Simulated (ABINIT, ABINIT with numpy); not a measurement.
# Zero-point renormalisation of the gap of KBr by perturbation theory, part 2 of 3

How far do phonons shift the band edges of KBr, and how fast does the sum over wavevectors converge?

ABINIT 10.8.3; DFT LDA, scalar-relativistic, plane waves, PseudoDojo norm-conserving pseudopotentials.

So far. Step 4 (Linear response on the coarse mesh): The ε∞ is isotropic, 2.80. Step 7 (Self-energy, k-mesh 8×8×8, fine mesh 8×8×8): On the mass shell the zero-point shift moves by +146 meV from the mesh before. The relaxed cell has a = 6.371 Å (conventional setting).

## Step 8: Self-energy, k-mesh 16×16×16, fine mesh 16×16×16

A denser mesh for the sum, with the potentials interpolated from the coarse one.

eph_q16.abi

```
# electron-phonon self-energy
optdriver 7
eph_task 4
getddb_filepath "merged_DDB"
getdvdb_filepath "merged_DVDB"
getwfk_filepath "nscf16_18o_WFK"
getpot_filepath "gso_POT"
ddb_ngqpt 4 4 4
eph_ngqpt_fine 16 16 16
eph_stern 1
eph_intmeth 1
zcut 0.01 eV
tmesh 0.0 100.0 9
gw_qprange 0
symsigma 1
eph_frohl_ntheta 12
nfreqsp 241
freqspmax 2.4 eV
prtphdos 0
mixprec 1
boxcutmin 1.1
tolwfr 1.0d-14

# basis, mesh and filling
ecut 36.0
ngkpt 16 16 16
nshiftk 1
shiftk 0.0 0.0 0.0
istwfk *1
occopt 1
nband 18
nstep 100
diemac 9.0
prtebands 0
prtgsr 0

# cell and atoms
acell 8.51303293 8.51303293 8.51303293
rprim 
    -0.7071067812 0.0 0.7071067812
    0.0 0.7071067812 0.7071067812
    -0.7071067812 0.7071067812 0.0
ntypat 2
znucl 19 35
natom 2
typat 1 2
xred 
    0.0 0.0 0.0
    0.5 0.5 0.5
pp_dirpath "./pseudo"
pseudos "K.upf, Br.upf"
```

The run is started by

```sh
> OMP_NUM_THREADS=1 mpirun -n 4 abinit eph_q16.abi > eph_q16.log
```

Numbers of over 12 decimals in the logs are rounded to 6 here.

The program printed:

```text
- input  file    -> eph_q16.abi
- output file    -> eph_q16.abo
- root for input  files -> eph_q16i
- root for output files -> eph_q16o

 Symmetries : space group Fm -3 m (#225); Bravais cF (face-center cubic)
================================================================================
 Values of the parameters that define the memory need of the present run
     intxc =       0    ionmov =       0      iscf =       7    lmnmax =       6
     lnmax =       6     mgfft =      27  mpssoang =       3    mqgrid =    3001
[...]
tolwfr      1.00000000E-14
            tmesh      0.00000000E+00  1.00000000E+02  9.00000000E+00
            typat      1  2
           xangst      0.0000000000E+00  0.0000000000E+00  0.0000000000E+00
[...]
xcart      0.0000000000E+00  0.0000000000E+00  0.0000000000E+00
                      -6.0196233134E+00  6.0196233134E+00  6.0196233134E+00
             xred      0.0000000000E+00  0.0000000000E+00  0.0000000000E+00
                       5.0000000000E-01  5.0000000000E-01  5.0000000000E-01
             zcut      3.67493222E-04 Hartree
            znucl       19.00000   35.00000

================================================================================
```

Run time: 31 s. Hardware: 4 MPI ranks of Arm Neoverse V2, shared host; peak memory 0.2 GiB; 2.1 min of CPU time.

Bands 1 to 8 are filled; E_QP and Z are left blank where the level sits near a pole and the linearised equation fails. Self energy, by row:

| T (K) | k1 | k2 | k3 | band | E_KS (eV) | E_QP (eV) | E_QP - E_KS (eV) | Re Sigma(E_KS) (eV) | Im Sigma(E_KS) (eV) | Z | Fan-Migdal (eV) | Debye-Waller (eV) |
| --- | --- | --- | --- | --- | --- | --- | --- | --- | --- | --- | --- | --- |
| 0 | 0 | 0 | 0 | 6 | 0.46 | 0.524 | 0.064 | 0.116 | -0.009 | 0.553 | -0.275 | 0.391 |
| 0 | 0 | 0 | 0 | 7 | 0.46 | 0.524 | 0.064 | 0.116 | -0.009 | 0.553 | -0.275 | 0.391 |
| 0 | 0 | 0 | 0 | 8 | 0.46 | 0.524 | 0.064 | 0.116 | -0.009 | 0.553 | -0.275 | 0.391 |
| 0 | 0 | 0 | 0 | 9 | 4.783 | 4.719 | -0.064 | -0.068 | -0.001 | 0.935 | -0.367 | 0.299 |
| 300 | 0 | 0 | 0 | 6 | 0.46 | - | - | 0.258 | -0.091 | - | -2.767 | 3.025 |
| 300 | 0 | 0 | 0 | 7 | 0.46 | - | - | 0.258 | -0.091 | - | -2.767 | 3.025 |
| 300 | 0 | 0 | 0 | 8 | 0.46 | - | - | 0.258 | -0.091 | - | -2.767 | 3.025 |
| 300 | 0 | 0 | 0 | 9 | 4.783 | 4.67 | -0.112 | -0.141 | -0.003 | 0.797 | -2.174 | 2.033 |
| 600 | 0 | 0 | 0 | 6 | 0.46 | - | - | 0.452 | -0.213 | - | -5.565 | 6.017 |
| 600 | 0 | 0 | 0 | 7 | 0.46 | - | - | 0.452 | -0.213 | - | -5.565 | 6.017 |
| 600 | 0 | 0 | 0 | 8 | 0.46 | - | - | 0.452 | -0.213 | - | -5.565 | 6.017 |
| 600 | 0 | 0 | 0 | 9 | 4.783 | 4.626 | -0.156 | -0.236 | -0.005 | 0.66 | -4.273 | 4.037 |

Non-adiabatic Allen-Heine-Cardona theory, fixed cell. Table of shift of the fundamental gap, on the mass shell by temperature:

| temperature (K) | shift of the fundamental gap, on the mass shell (meV) |
| --- | --- |
| 0 | -184 |
| 100 | -221 |
| 200 | -305 |
| 300 | -399 |
| 400 | -495 |
| 500 | -591 |
| 600 | -688 |
| 700 | -786 |
| 800 | -885 |

On the mass shell the zero-point shift moves by +55 meV from the mesh before.

## Step 9: The electron–phonon self-energy, k-mesh 24×24×24, fine mesh 24×24×24

A denser mesh for the sum, with the potentials interpolated from the coarse one.

eph_q24.abi, as its differences from eph_q16.abi of step 8:

```diff
@@ -5,6 +5,6 @@
 getdvdb_filepath "merged_DVDB"
-getwfk_filepath "nscf16_18o_WFK"
+getwfk_filepath "nscf24_18o_WFK"
 getpot_filepath "gso_POT"
 ddb_ngqpt 4 4 4
-eph_ngqpt_fine 16 16 16
+eph_ngqpt_fine 24 24 24
 eph_stern 1
@@ -25,3 +25,3 @@
 ecut 36.0
-ngkpt 16 16 16
+ngkpt 24 24 24
 nshiftk 1
```

The run is started by

```sh
> OMP_NUM_THREADS=1 mpirun -n 4 abinit eph_q24.abi > eph_q24.log
```

The program printed:

```text
- input  file    -> eph_q24.abi
- output file    -> eph_q24.abo
- root for input  files -> eph_q24i
- root for output files -> eph_q24o

 Symmetries : space group Fm -3 m (#225); Bravais cF (face-center cubic)
================================================================================
 Values of the parameters that define the memory need of the present run
     intxc =       0    ionmov =       0      iscf =       7    lmnmax =       6
     lnmax =       6     mgfft =      27  mpssoang =       3    mqgrid =    3001
[...]
tolwfr      1.00000000E-14
            tmesh      0.00000000E+00  1.00000000E+02  9.00000000E+00
            typat      1  2
           xangst      0.0000000000E+00  0.0000000000E+00  0.0000000000E+00
[...]
xcart      0.0000000000E+00  0.0000000000E+00  0.0000000000E+00
                      -6.0196233134E+00  6.0196233134E+00  6.0196233134E+00
             xred      0.0000000000E+00  0.0000000000E+00  0.0000000000E+00
                       5.0000000000E-01  5.0000000000E-01  5.0000000000E-01
             zcut      3.67493222E-04 Hartree
            znucl       19.00000   35.00000

================================================================================
```

It took 82 s on 4 MPI ranks; peak memory 0.37 GiB.

Bands 1 to 8 are filled; E_QP and Z are left blank where the level sits near a pole and the linearised equation fails. Self energy, by row:

| T (K) | k1 | k2 | k3 | band | E_KS (eV) | E_QP (eV) | E_QP - E_KS (eV) | Re Sigma(E_KS) (eV) | Im Sigma(E_KS) (eV) | Z | Fan-Migdal (eV) | Debye-Waller (eV) |
| --- | --- | --- | --- | --- | --- | --- | --- | --- | --- | --- | --- | --- |
| 0 | 0 | 0 | 0 | 6 | 0.46 | - | - | 0.113 | -0.013 | - | -0.279 | 0.392 |
| 0 | 0 | 0 | 0 | 7 | 0.46 | - | - | 0.113 | -0.013 | - | -0.279 | 0.392 |
| 0 | 0 | 0 | 0 | 8 | 0.46 | - | - | 0.113 | -0.013 | - | -0.279 | 0.392 |
| 0 | 0 | 0 | 0 | 9 | 4.783 | 4.731 | -0.052 | -0.06 | -0.002 | 0.864 | -0.359 | 0.299 |
| 300 | 0 | 0 | 0 | 6 | 0.46 | - | - | 0.274 | -0.091 | - | -2.798 | 3.073 |
| 300 | 0 | 0 | 0 | 7 | 0.46 | - | - | 0.274 | -0.091 | - | -2.798 | 3.073 |
| 300 | 0 | 0 | 0 | 8 | 0.46 | - | - | 0.274 | -0.091 | - | -2.798 | 3.073 |
| 300 | 0 | 0 | 0 | 9 | 4.783 | 4.696 | -0.087 | -0.148 | -0.008 | 0.583 | -2.214 | 2.065 |
| 600 | 0 | 0 | 0 | 6 | 0.46 | - | - | 0.499 | -0.209 | - | -5.614 | 6.113 |
| 600 | 0 | 0 | 0 | 7 | 0.46 | - | - | 0.499 | -0.209 | - | -5.614 | 6.113 |
| 600 | 0 | 0 | 0 | 8 | 0.46 | - | - | 0.499 | -0.209 | - | -5.614 | 6.113 |
| 600 | 0 | 0 | 0 | 9 | 4.783 | - | - | -0.268 | -0.017 | - | -4.368 | 4.101 |

Non-adiabatic Allen-Heine-Cardona theory, fixed cell. Shift of the fundamental gap, on the mass shell against temperature:

| temperature (K) | shift of the fundamental gap, on the mass shell (meV) |
| --- | --- |
| 0 | -173 |
| 100 | -213 |
| 200 | -312 |
| 300 | -422 |
| 400 | -536 |
| 500 | -651 |
| 600 | -767 |
| 700 | -883 |
| 800 | -999 |

On the mass shell the zero-point shift moves by +11 meV from the mesh before.

## Step 10: Bands for the sum, k-mesh 32×32×32

The geometry of step 5 again, with the k-mesh changed.

nscf32_18.abi

```
# bands on the mesh of the sum
iscf -2
getden_filepath "gso_DEN"
tolwfr 1.0d-16
nbdbuf 4
prtwf 1

# basis, mesh and filling
ecut 36.0
ngkpt 32 32 32
nshiftk 1
shiftk 0.0 0.0 0.0
istwfk *1
occopt 1
nband 22
nstep 100
diemac 9.0
prtebands 0
prtgsr 0

# cell and atoms
acell 8.51303293 8.51303293 8.51303293
rprim 
    -0.7071067812 0.0 0.7071067812
    0.0 0.7071067812 0.7071067812
    -0.7071067812 0.7071067812 0.0
ntypat 2
znucl 19 35
natom 2
typat 1 2
xred 
    0.0 0.0 0.0
    0.5 0.5 0.5
pp_dirpath "./pseudo"
pseudos "K.upf, Br.upf"
```

The mesh is denser.

The run is started by

```sh
> OMP_NUM_THREADS=1 mpirun -n 4 abinit nscf32_18.abi > nscf32_18.log
```

The program printed:

```text
- input  file    -> nscf32_18.abi
- output file    -> nscf32_18.abo
- root for input  files -> nscf32_18i
- root for output files -> nscf32_18o

 Symmetries : space group Fm -3 m (#225); Bravais cF (face-center cubic)
================================================================================
 Values of the parameters that define the memory need of the present run
     intxc =       0    ionmov =       0      iscf =      -2    lmnmax =       6
     lnmax =       6     mgfft =      48  mpssoang =       3    mqgrid =    3001
[...]
[...]
                       outvars : Printing only first  50 k-points.
           xangst      0.0000000000E+00  0.0000000000E+00  0.0000000000E+00
[...]
xcart      0.0000000000E+00  0.0000000000E+00  0.0000000000E+00
                      -6.0196233134E+00  6.0196233134E+00  6.0196233134E+00
             xred      0.0000000000E+00  0.0000000000E+00  0.0000000000E+00
                       5.0000000000E-01  5.0000000000E-01  5.0000000000E-01
            znucl       19.00000   35.00000

================================================================================
```

It took 8.6 min on 4 MPI ranks; peak memory 0.42 GiB.

## Step 11: The electron–phonon self-energy, k-mesh 32×32×32, fine mesh 32×32×32

A denser mesh for the sum, with the potentials interpolated from the coarse one.

eph_q32.abi, as its differences from eph_q24.abi of step 9:

```diff
@@ -5,6 +5,6 @@
 getdvdb_filepath "merged_DVDB"
-getwfk_filepath "nscf24_18o_WFK"
+getwfk_filepath "nscf32_18o_WFK"
 getpot_filepath "gso_POT"
 ddb_ngqpt 4 4 4
-eph_ngqpt_fine 24 24 24
+eph_ngqpt_fine 32 32 32
 eph_stern 1
@@ -25,3 +25,3 @@
 ecut 36.0
-ngkpt 24 24 24
+ngkpt 32 32 32
 nshiftk 1
```

The run is started by

```sh
> OMP_NUM_THREADS=1 mpirun -n 4 abinit eph_q32.abi > eph_q32.log
```

The program printed:

```text
- input  file    -> eph_q32.abi
- output file    -> eph_q32.abo
- root for input  files -> eph_q32i
- root for output files -> eph_q32o

 Symmetries : space group Fm -3 m (#225); Bravais cF (face-center cubic)
================================================================================
 Values of the parameters that define the memory need of the present run
     intxc =       0    ionmov =       0      iscf =       7    lmnmax =       6
     lnmax =       6     mgfft =      27  mpssoang =       3    mqgrid =    3001
[...]
tolwfr      1.00000000E-14
            tmesh      0.00000000E+00  1.00000000E+02  9.00000000E+00
            typat      1  2
           xangst      0.0000000000E+00  0.0000000000E+00  0.0000000000E+00
[...]
xcart      0.0000000000E+00  0.0000000000E+00  0.0000000000E+00
                      -6.0196233134E+00  6.0196233134E+00  6.0196233134E+00
             xred      0.0000000000E+00  0.0000000000E+00  0.0000000000E+00
                       5.0000000000E-01  5.0000000000E-01  5.0000000000E-01
             zcut      3.67493222E-04 Hartree
            znucl       19.00000   35.00000

================================================================================
```

It took 2.9 min on 4 MPI ranks; peak memory 0.69 GiB.

Bands 1 to 8 are filled; E_QP and Z are left blank where the level sits near a pole and the linearised equation fails. Self energy, by row:

| T (K) | k1 | k2 | k3 | band | E_KS (eV) | E_QP (eV) | E_QP - E_KS (eV) | Re Sigma(E_KS) (eV) | Im Sigma(E_KS) (eV) | Z | Fan-Migdal (eV) | Debye-Waller (eV) |
| --- | --- | --- | --- | --- | --- | --- | --- | --- | --- | --- | --- | --- |
| 0 | 0 | 0 | 0 | 6 | 0.46 | - | - | 0.111 | -0.015 | - | -0.281 | 0.392 |
| 0 | 0 | 0 | 0 | 7 | 0.46 | - | - | 0.111 | -0.015 | - | -0.281 | 0.392 |
| 0 | 0 | 0 | 0 | 8 | 0.46 | - | - | 0.111 | -0.015 | - | -0.281 | 0.392 |
| 0 | 0 | 0 | 0 | 9 | 4.783 | 4.737 | -0.045 | -0.057 | -0.003 | 0.799 | -0.356 | 0.299 |
| 300 | 0 | 0 | 0 | 6 | 0.46 | 0.638 | 0.177 | 0.265 | -0.107 | 0.67 | -2.832 | 3.097 |
| 300 | 0 | 0 | 0 | 7 | 0.46 | 0.638 | 0.177 | 0.265 | -0.107 | 0.67 | -2.832 | 3.097 |
| 300 | 0 | 0 | 0 | 8 | 0.46 | 0.638 | 0.177 | 0.265 | -0.107 | 0.67 | -2.832 | 3.097 |
| 300 | 0 | 0 | 0 | 9 | 4.783 | 4.694 | -0.088 | -0.161 | -0.025 | 0.548 | -2.242 | 2.082 |
| 600 | 0 | 0 | 0 | 6 | 0.46 | - | - | 0.478 | -0.244 | - | -5.683 | 6.161 |
| 600 | 0 | 0 | 0 | 7 | 0.46 | - | - | 0.478 | -0.244 | - | -5.683 | 6.161 |
| 600 | 0 | 0 | 0 | 8 | 0.46 | - | - | 0.478 | -0.244 | - | -5.683 | 6.161 |
| 600 | 0 | 0 | 0 | 9 | 4.783 | - | - | -0.302 | -0.058 | - | -4.435 | 4.133 |

Non-adiabatic Allen-Heine-Cardona theory, fixed cell. The shift of the fundamental gap, on the mass shell by temperature:

| temperature (K) | shift of the fundamental gap, on the mass shell (meV) |
| --- | --- |
| 0 | -168 |
| 100 | -210 |
| 200 | -312 |
| 300 | -426 |
| 400 | -542 |
| 500 | -661 |
| 600 | -780 |
| 700 | -900 |
| 800 | -1020 |

On the mass shell the zero-point shift moves by +5 meV from the mesh before.

## Step 12: Self-energy on 32×32×32, no Fröhlich term, k-mesh 32×32×32, fine mesh 32×32×32

eph_q32-nofrohl.abi, as its differences from eph_q32.abi of step 11:

```diff
@@ -15,3 +15,3 @@
 symsigma 1
-eph_frohl_ntheta 12
+eph_frohl_ntheta 0
 nfreqsp 241
```

The run is started by

```sh
> OMP_NUM_THREADS=1 mpirun -n 4 abinit eph_q32-nofrohl.abi > eph_q32-nofrohl.log
```

The program printed:

```text
- input  file    -> eph_q32-nofrohl.abi
- output file    -> eph_q32-nofrohl.abo
- root for input  files -> eph_q32-nofrohli
- root for output files -> eph_q32-nofrohlo

 Symmetries : space group Fm -3 m (#225); Bravais cF (face-center cubic)
================================================================================
 Values of the parameters that define the memory need of the present run
     intxc =       0    ionmov =       0      iscf =       7    lmnmax =       6
     lnmax =       6     mgfft =      27  mpssoang =       3    mqgrid =    3001
[...]
tolwfr      1.00000000E-14
            tmesh      0.00000000E+00  1.00000000E+02  9.00000000E+00
            typat      1  2
           xangst      0.0000000000E+00  0.0000000000E+00  0.0000000000E+00
[...]
xcart      0.0000000000E+00  0.0000000000E+00  0.0000000000E+00
                      -6.0196233134E+00  6.0196233134E+00  6.0196233134E+00
             xred      0.0000000000E+00  0.0000000000E+00  0.0000000000E+00
                       5.0000000000E-01  5.0000000000E-01  5.0000000000E-01
             zcut      3.67493222E-04 Hartree
            znucl       19.00000   35.00000

================================================================================
```

Elapsed: 2.9 min, on 4 MPI ranks; peak memory 0.69 GiB; 12 min of CPU time.

Numbers from this step:

| Property | Result |
| --- | --- |
| zero-point shift, linearised | -68 meV |
| zero-point shift on the mass shell | -126 meV |
| valence shift | 90 meV, on the mass shell, 0 K |
| conduction shift | -36 meV, on the mass shell, 0 K |
| gap shift at 300 K | -382 meV |

Bands 1 to 8 are filled; E_QP and Z are left blank where the level sits near a pole and the linearised equation fails. Self energy, by row:

| T (K) | k1 | k2 | k3 | band | E_KS (eV) | E_QP (eV) | E_QP - E_KS (eV) | Re Sigma(E_KS) (eV) | Im Sigma(E_KS) (eV) | Z | Fan-Migdal (eV) | Debye-Waller (eV) |
| --- | --- | --- | --- | --- | --- | --- | --- | --- | --- | --- | --- | --- |
| 0 | 0 | 0 | 0 | 6 | 0.46 | - | - | 0.09 | -0.015 | - | -0.302 | 0.392 |
| 0 | 0 | 0 | 0 | 7 | 0.46 | - | - | 0.09 | -0.015 | - | -0.302 | 0.392 |
| 0 | 0 | 0 | 0 | 8 | 0.46 | - | - | 0.09 | -0.015 | - | -0.302 | 0.392 |
| 0 | 0 | 0 | 0 | 9 | 4.783 | 4.754 | -0.028 | -0.036 | -0.003 | 0.799 | -0.335 | 0.299 |
| 300 | 0 | 0 | 0 | 6 | 0.46 | 0.623 | 0.163 | 0.243 | -0.107 | 0.67 | -2.853 | 3.097 |
| 300 | 0 | 0 | 0 | 7 | 0.46 | 0.623 | 0.163 | 0.243 | -0.107 | 0.67 | -2.853 | 3.097 |
| 300 | 0 | 0 | 0 | 8 | 0.46 | 0.623 | 0.163 | 0.243 | -0.107 | 0.67 | -2.853 | 3.097 |
| 300 | 0 | 0 | 0 | 9 | 4.783 | 4.706 | -0.076 | -0.139 | -0.025 | 0.548 | -2.221 | 2.082 |
| 600 | 0 | 0 | 0 | 6 | 0.46 | - | - | 0.456 | -0.244 | - | -5.704 | 6.161 |
| 600 | 0 | 0 | 0 | 7 | 0.46 | - | - | 0.456 | -0.244 | - | -5.704 | 6.161 |
| 600 | 0 | 0 | 0 | 8 | 0.46 | - | - | 0.456 | -0.244 | - | -5.704 | 6.161 |
| 600 | 0 | 0 | 0 | 9 | 4.783 | - | - | -0.281 | -0.058 | - | -4.414 | 4.133 |

Non-adiabatic Allen-Heine-Cardona theory, fixed cell. The shift of the fundamental gap, on the mass shell by temperature:

| temperature (K) | shift of the fundamental gap, on the mass shell (meV) |
| --- | --- |
| 0 | -126 |
| 100 | -168 |
| 200 | -269 |
| 300 | -382 |
| 400 | -500 |
| 500 | -618 |
| 600 | -737 |
| 700 | -857 |
| 800 | -976 |

This run: without the analytic Froehlich term at the zone centre.

The two runs compared:

| quantity | this run | reference run on the same mesh | difference |
| --- | --- | --- | --- |
| zero-point shift on the mass shell (meV) | -126 | -168 | 42 |
| valence shift (meV, on the mass shell, 0 K) | 90 | 111 | -21 |
| conduction shift (meV, on the mass shell, 0 K) | -36 | -57 | 21 |
| gap shift at 300 K (meV) | -382 | -426 | 44 |

One result that differs is the conduction shift, -36 meV, on the mass shell, 0 K against -57 meV, on the mass shell, 0 K.

## Step 13: Convergence with the mesh

This step: DFT LDA, scalar-relativistic, plane waves, PseudoDojo norm-conserving pseudopotentials (ABINIT with numpy post-processing).

Hardware: a CPU of Arm Neoverse V2, shared host.

Fundamental gap on each mesh; potentials interpolated from the coarse mesh. Series, by row:

| mesh of the sum | Kohn-Sham gap (eV) | zero-point shift, linearised quasiparticle equation (meV) | zero-point shift on the mass shell (meV) | the same without the Froehlich term at the zone centre (meV) | shift at 300 K on the mass shell (meV) | CPU time with the phonons (s) |
| --- | --- | --- | --- | --- | --- | --- |
| 4x4x4 | 4.323 | -365 | -385 | -42 | -518 | 1872 |
| 8x8x8 | 4.323 | -204 | -239 | -67 | -430 | 1946 |
| 16x16x16 | 4.323 | -128 | -184 | -98 | -399 | 2296 |
| 24x24x24 | 4.323 | -106 | -173 | -115 | -422 | 3115 |
| 32x32x32 | 4.323 | -94 | -168 | -126 | -426 | 4581 |

(Continued in part 3 of 3.)

[Launcher and loader lines and one remark on files are left out of these logs.]

[Logs are printed without paths, hosts, clocks, repeated set-up lines and the standing remarks that a program may print on its own settings, such as how far it seeks lower states.]

[Hosts, paths, dates, database ids (printed as entryN), source tags and the programs' standing remarks are cut or masked in the printed files.]
